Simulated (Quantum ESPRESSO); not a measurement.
# CaF2 (Fluorite): functionals and potentials for phonons, part 6 of 6

How much do the vibrations of CaF2 (Fluorite) move from one level of theory to another?

Quantum ESPRESSO 7.5; DFT LDA, scalar-relativistic, plane waves, PseudoDojo norm-conserving pseudopotentials.

So far, mean static dielectric tensor (ions relaxed, fixed cell): step 6 (zone-centre analysis) 7.25; step 11 (PBE PseudoDojo norm-conserving, cell volume +10.7 %) 8.69; step 17 (optB88-vdW GBRV ultrasoft, cell volume +8.1 %, cutoff 45 Ry) 7.57; step 24 (PBE D3(BJ) GBRV ultrasoft, cell volume +8.5 %, cutoff 45 Ry) 8.09.

### 25. A frozen mode, PBE+D3(BJ), GBRV ultrasoft

Level of this step: DFT PBE+D3(BJ), scalar-relativistic, plane waves, GBRV ultrasoft pseudopotentials (Quantum ESPRESSO).

The atoms are moved along one mode, by 0.015 Å at most in any Cartesian component, and the restoring forces give its frequency without the response code: a check of the response kernel of this functional.

frozen.in

```
&CONTROL
  calculation = 'scf'
  prefix      = 'x'
  outdir      = './tmp'
  pseudo_dir  = './pseudo'
  tprnfor     = .true.
/
&SYSTEM
  ibrav           = 2
  celldm(1)       = 10.33217064
  nat             = 3
  ntyp            = 2
  ecutwfc         = 45.0
  ecutrho         = 270.0
  occupations     = 'fixed'
  nbnd            = 14
  vdw_corr        = 'grimme-d3'
  dftd3_version   = 4
  dftd3_threebody = .false.
/
&ELECTRONS
  conv_thr         = 1.0d-11
  mixing_beta      = 0.7
  electron_maxstep = 100
/
ATOMIC_SPECIES
 Ca     40.0780  Ca.upf
 F      18.9984  F.upf
ATOMIC_POSITIONS crystal
 Ca     0.000000000   0.000000000   0.000000000
 F      0.749018554   0.749943408   0.755543511
 F      0.250981446   0.250056592   0.244456489
K_POINTS automatic
 8 8 8 0 0 0
```

Started as:

```bash
> OMP_NUM_THREADS=1 mpirun -n 4 pw.x -nk 4 -in frozen.in > frozen.out
```

What it wrote:

```text
[banners, grids, parts of the stress and lines that vanish by symmetry left out]
[banner, memory and clock lines left out]
Program PWSCF v.7.5

[...]
kinetic-energy cutoff     =      45.0000  Ry
     charge density cutoff     =     270.0000  Ry
     scf convergence threshold =      1.0E-11
[...]
Exchange-correlation=  SLA  PW   PBX  PBC
                           (   1   4   3   4   0   0   0)
[...]
2 Sym. Ops., with inversion, found
[...]
number of k points=   260
[...]
End of self-consistent calculation
[...]
highest occupied, lowest unoccupied level (ev):     3.3423   10.6108
!    total energy              =    -172.74361366 Ry
[...]
convergence has been achieved in  12 iterations
[...]
atom    1 type  1   force =     0.00000000    0.00000000    0.00000000
     atom    2 type  2   force =     0.00339200   -0.00408907    0.00068351
     atom    3 type  2   force =    -0.00339200    0.00408907   -0.00068351
     Total force =     0.007575     Total SCF correction =     0.000000

     XML data file, charge density, pseudopotentials, collected wavefunctions
```

It took 15 s on 4 MPI ranks of Intel Xeon 6975P-C (Granite Rapids), shared host; 60 s of CPU time.

Numbers from this step:

```yaml
gap_on_the_k_mesh: 7.268 eV
frequency_from_the_forces: 316.2 cm⁻¹
frequency_from_linear_response: 317.2 cm⁻¹
```

The forces give 316.2 cm⁻¹ against 317.2 cm⁻¹ from linear response after the sum rule.

### 26. Check by a frozen phonon, PBE+D3(BJ), GBRV ultrasoft

The atoms are moved along one mode, by 0.015 Å at most in any Cartesian component, and the restoring forces give its frequency without the response code: a check of the response kernel of this functional.

Edit frozen.in of step 25 so:

```diff
@@ -29,5 +29,5 @@
 ATOMIC_POSITIONS crystal
- Ca     0.000000000   0.000000000   0.000000000
- F      0.749018554   0.749943408   0.755543511
- F      0.250981446   0.250056592   0.244456489
+ Ca     0.002245974   0.002955553  -0.003453719
+ F      0.747630598   0.746882483   0.753643430
+ F      0.247630598   0.246882483   0.253643430
 K_POINTS automatic
```

What it wrote:

```text
[banners, grids, parts of the stress and lines that vanish by symmetry left out]
[banner, memory and clock lines left out]
Program PWSCF v.7.5

[...]
kinetic-energy cutoff     =      45.0000  Ry
     charge density cutoff     =     270.0000  Ry
     scf convergence threshold =      1.0E-11
[...]
Exchange-correlation=  SLA  PW   PBX  PBC
                           (   1   4   3   4   0   0   0)
[...]
number of k points=   260
[...]
End of self-consistent calculation
[...]
highest occupied, lowest unoccupied level (ev):     3.3420   10.6122
!    total energy              =    -172.74367129 Ry
[...]
convergence has been achieved in  13 iterations
[...]
atom    1 type  1   force =    -0.00113101    0.00046680   -0.00485063
     atom    2 type  2   force =     0.00053521   -0.00015998    0.00241827
     atom    3 type  2   force =     0.00059581   -0.00030682    0.00243236
     Total force =     0.006128     Total SCF correction =     0.000000

     XML data file, charge density, pseudopotentials, collected wavefunctions
```

Wall time 16 s (4 MPI ranks); 64 s of CPU time.

Read from the output:

```
gap on the k-mesh              : 7.270 eV
frequency from the forces      : 244 cm⁻¹
frequency from linear response : 243.6 cm⁻¹
```

The forces give 244.0 cm⁻¹ against 243.6 cm⁻¹ from linear response after the sum rule.

### 27. The ladder

Simple sum rule. Levels:

| functional | potentials | ecutwfc (Ry) | k mesh | volume (Å³/atom) | pressure (GPa) | gap (eV) | optical mode 1 (cm⁻¹) | optical mode 2 (cm⁻¹) | optical mode 3 (cm⁻¹) | optical mode 4 (cm⁻¹) | optical mode 5 (cm⁻¹) | optical mode 6 (cm⁻¹) | mean ε∞ | CPU time (s) |
| --- | --- | --- | --- | --- | --- | --- | --- | --- | --- | --- | --- | --- | --- | --- |
| LDA | PseudoDojo norm-conserving | 84 | 8x8x8 | 12.55 | -0.01 | 7.427 | 278.8 | 278.8 | 278.8 | 339.6 | 339.6 | 339.6 | 2.365 | 498.8 |
| PBE | PseudoDojo norm-conserving | 84 | 8x8x8 | 13.89 | 0 | 7.195 | 229.3 | 229.3 | 229.3 | 306.5 | 306.5 | 306.5 | 2.258 | 577.6 |
| optB88-vdW | GBRV ultrasoft | 45 | 8x8x8 | 13.57 | -0.02 | 7.225 | 254.7 | 254.7 | 254.7 | 324.1 | 324.1 | 324.1 | 2.268 | 449.5 |
| PBE+D3(BJ) | GBRV ultrasoft | 45 | 8x8x8 | 13.62 | 0 | 7.272 | 243.6 | 243.6 | 243.6 | 317.2 | 317.2 | 317.2 | 2.27 | 202 |

### 28. Outcome

```
space group after relaxation                                                        : Fm-3m
volume per atom                                                                     : 12.6 Å³
gap on the k-mesh                                                                   : 7.43 eV
highest optical zone-centre mode (no LO-TO term)                                    : 339.6 cm⁻¹
lowest optical zone-centre mode                                                     : 278.8 cm⁻¹
highest mode moved by the LO-TO term                                                : 488.4 cm⁻¹
mean high-frequency dielectric constant                                             : 2.36
largest Born charge in size (third of the trace)                                    : 2.38 e
mean static dielectric constant                                                     : 7.25
imaginary optical modes at the zone centre, first level (no q mesh in this session) : none
highest listed optical mode, LDA with PseudoDojo NC                                 : 339.6 cm⁻¹
highest listed optical mode, PBE with PseudoDojo NC                                 : 306.5 cm⁻¹
highest listed optical mode, optB88-vdW with GBRV ultrasoft                         : 324.1 cm⁻¹
highest listed optical mode, PBE+D3(BJ) with GBRV ultrasoft                         : 317.2 cm⁻¹
```

In words: Counted from their means, the levels span 10.0 % in volume and 10.3 % in the highest listed mode. Levels with a larger cell give a softer mode. At the LDA level the optical modes of CaF2 (Fluorite) at the zone centre (no LO-TO term) run from 279 to 340 cm⁻¹. Along the directions run, the highest mode that the macroscopic field moves lies at 488 cm⁻¹. Lattice motion raises the mean dielectric constant from 2.365 to 7.254. The Born charge of Ca is 2.382 e against a formal charge of +2, somewhat above it. Of the 6 optical modes, 3 are infrared active alone and 3 are Raman active alone; inversion symmetry keeps the two sets apart. These are harmonic frequencies at zero temperature: anharmonic shifts and linewidths and thermal expansion are left out.

Computed beside measured:

| quantity | measured | LDA PseudoDojo norm-conserving, Quantum ESPRESSO | PBE PseudoDojo norm-conserving, Quantum ESPRESSO | optB88-vdW GBRV ultrasoft, Quantum ESPRESSO | PBE D3(BJ) GBRV ultrasoft, Quantum ESPRESSO |
| --- | --- | --- | --- | --- | --- |
| static dielectric constant (mean of the tensor) | 6.505 | 7.25 (+11.5 %) | 8.69 (+33.7 %) | 7.57 (+16.4 %) | 8.09 (+24.4 %) |

Measured values from arxiv:1209.0110 (2012).

How well it matches: The static dielectric constant is off by +11.5 % at LDA PseudoDojo norm-conserving, Quantum ESPRESSO: fair agreement. The grades are ours: good and fair within 10 and 25 % for the static dielectric constant. For static dielectric constant the calculation has a static lattice, without zero-point motion or thermal expansion (measured at up to 81 K).

[Host names and launcher messages were left out of these logs when they were recorded.]

[Logs are printed without paths, hosts, clocks, repeated set-up lines and the standing remarks that a program may print on its own settings, such as how far it seeks lower states.]

[Hosts, paths, dates, database ids (printed as entryN), source tags and the programs' standing remarks are cut or masked in the printed files.]
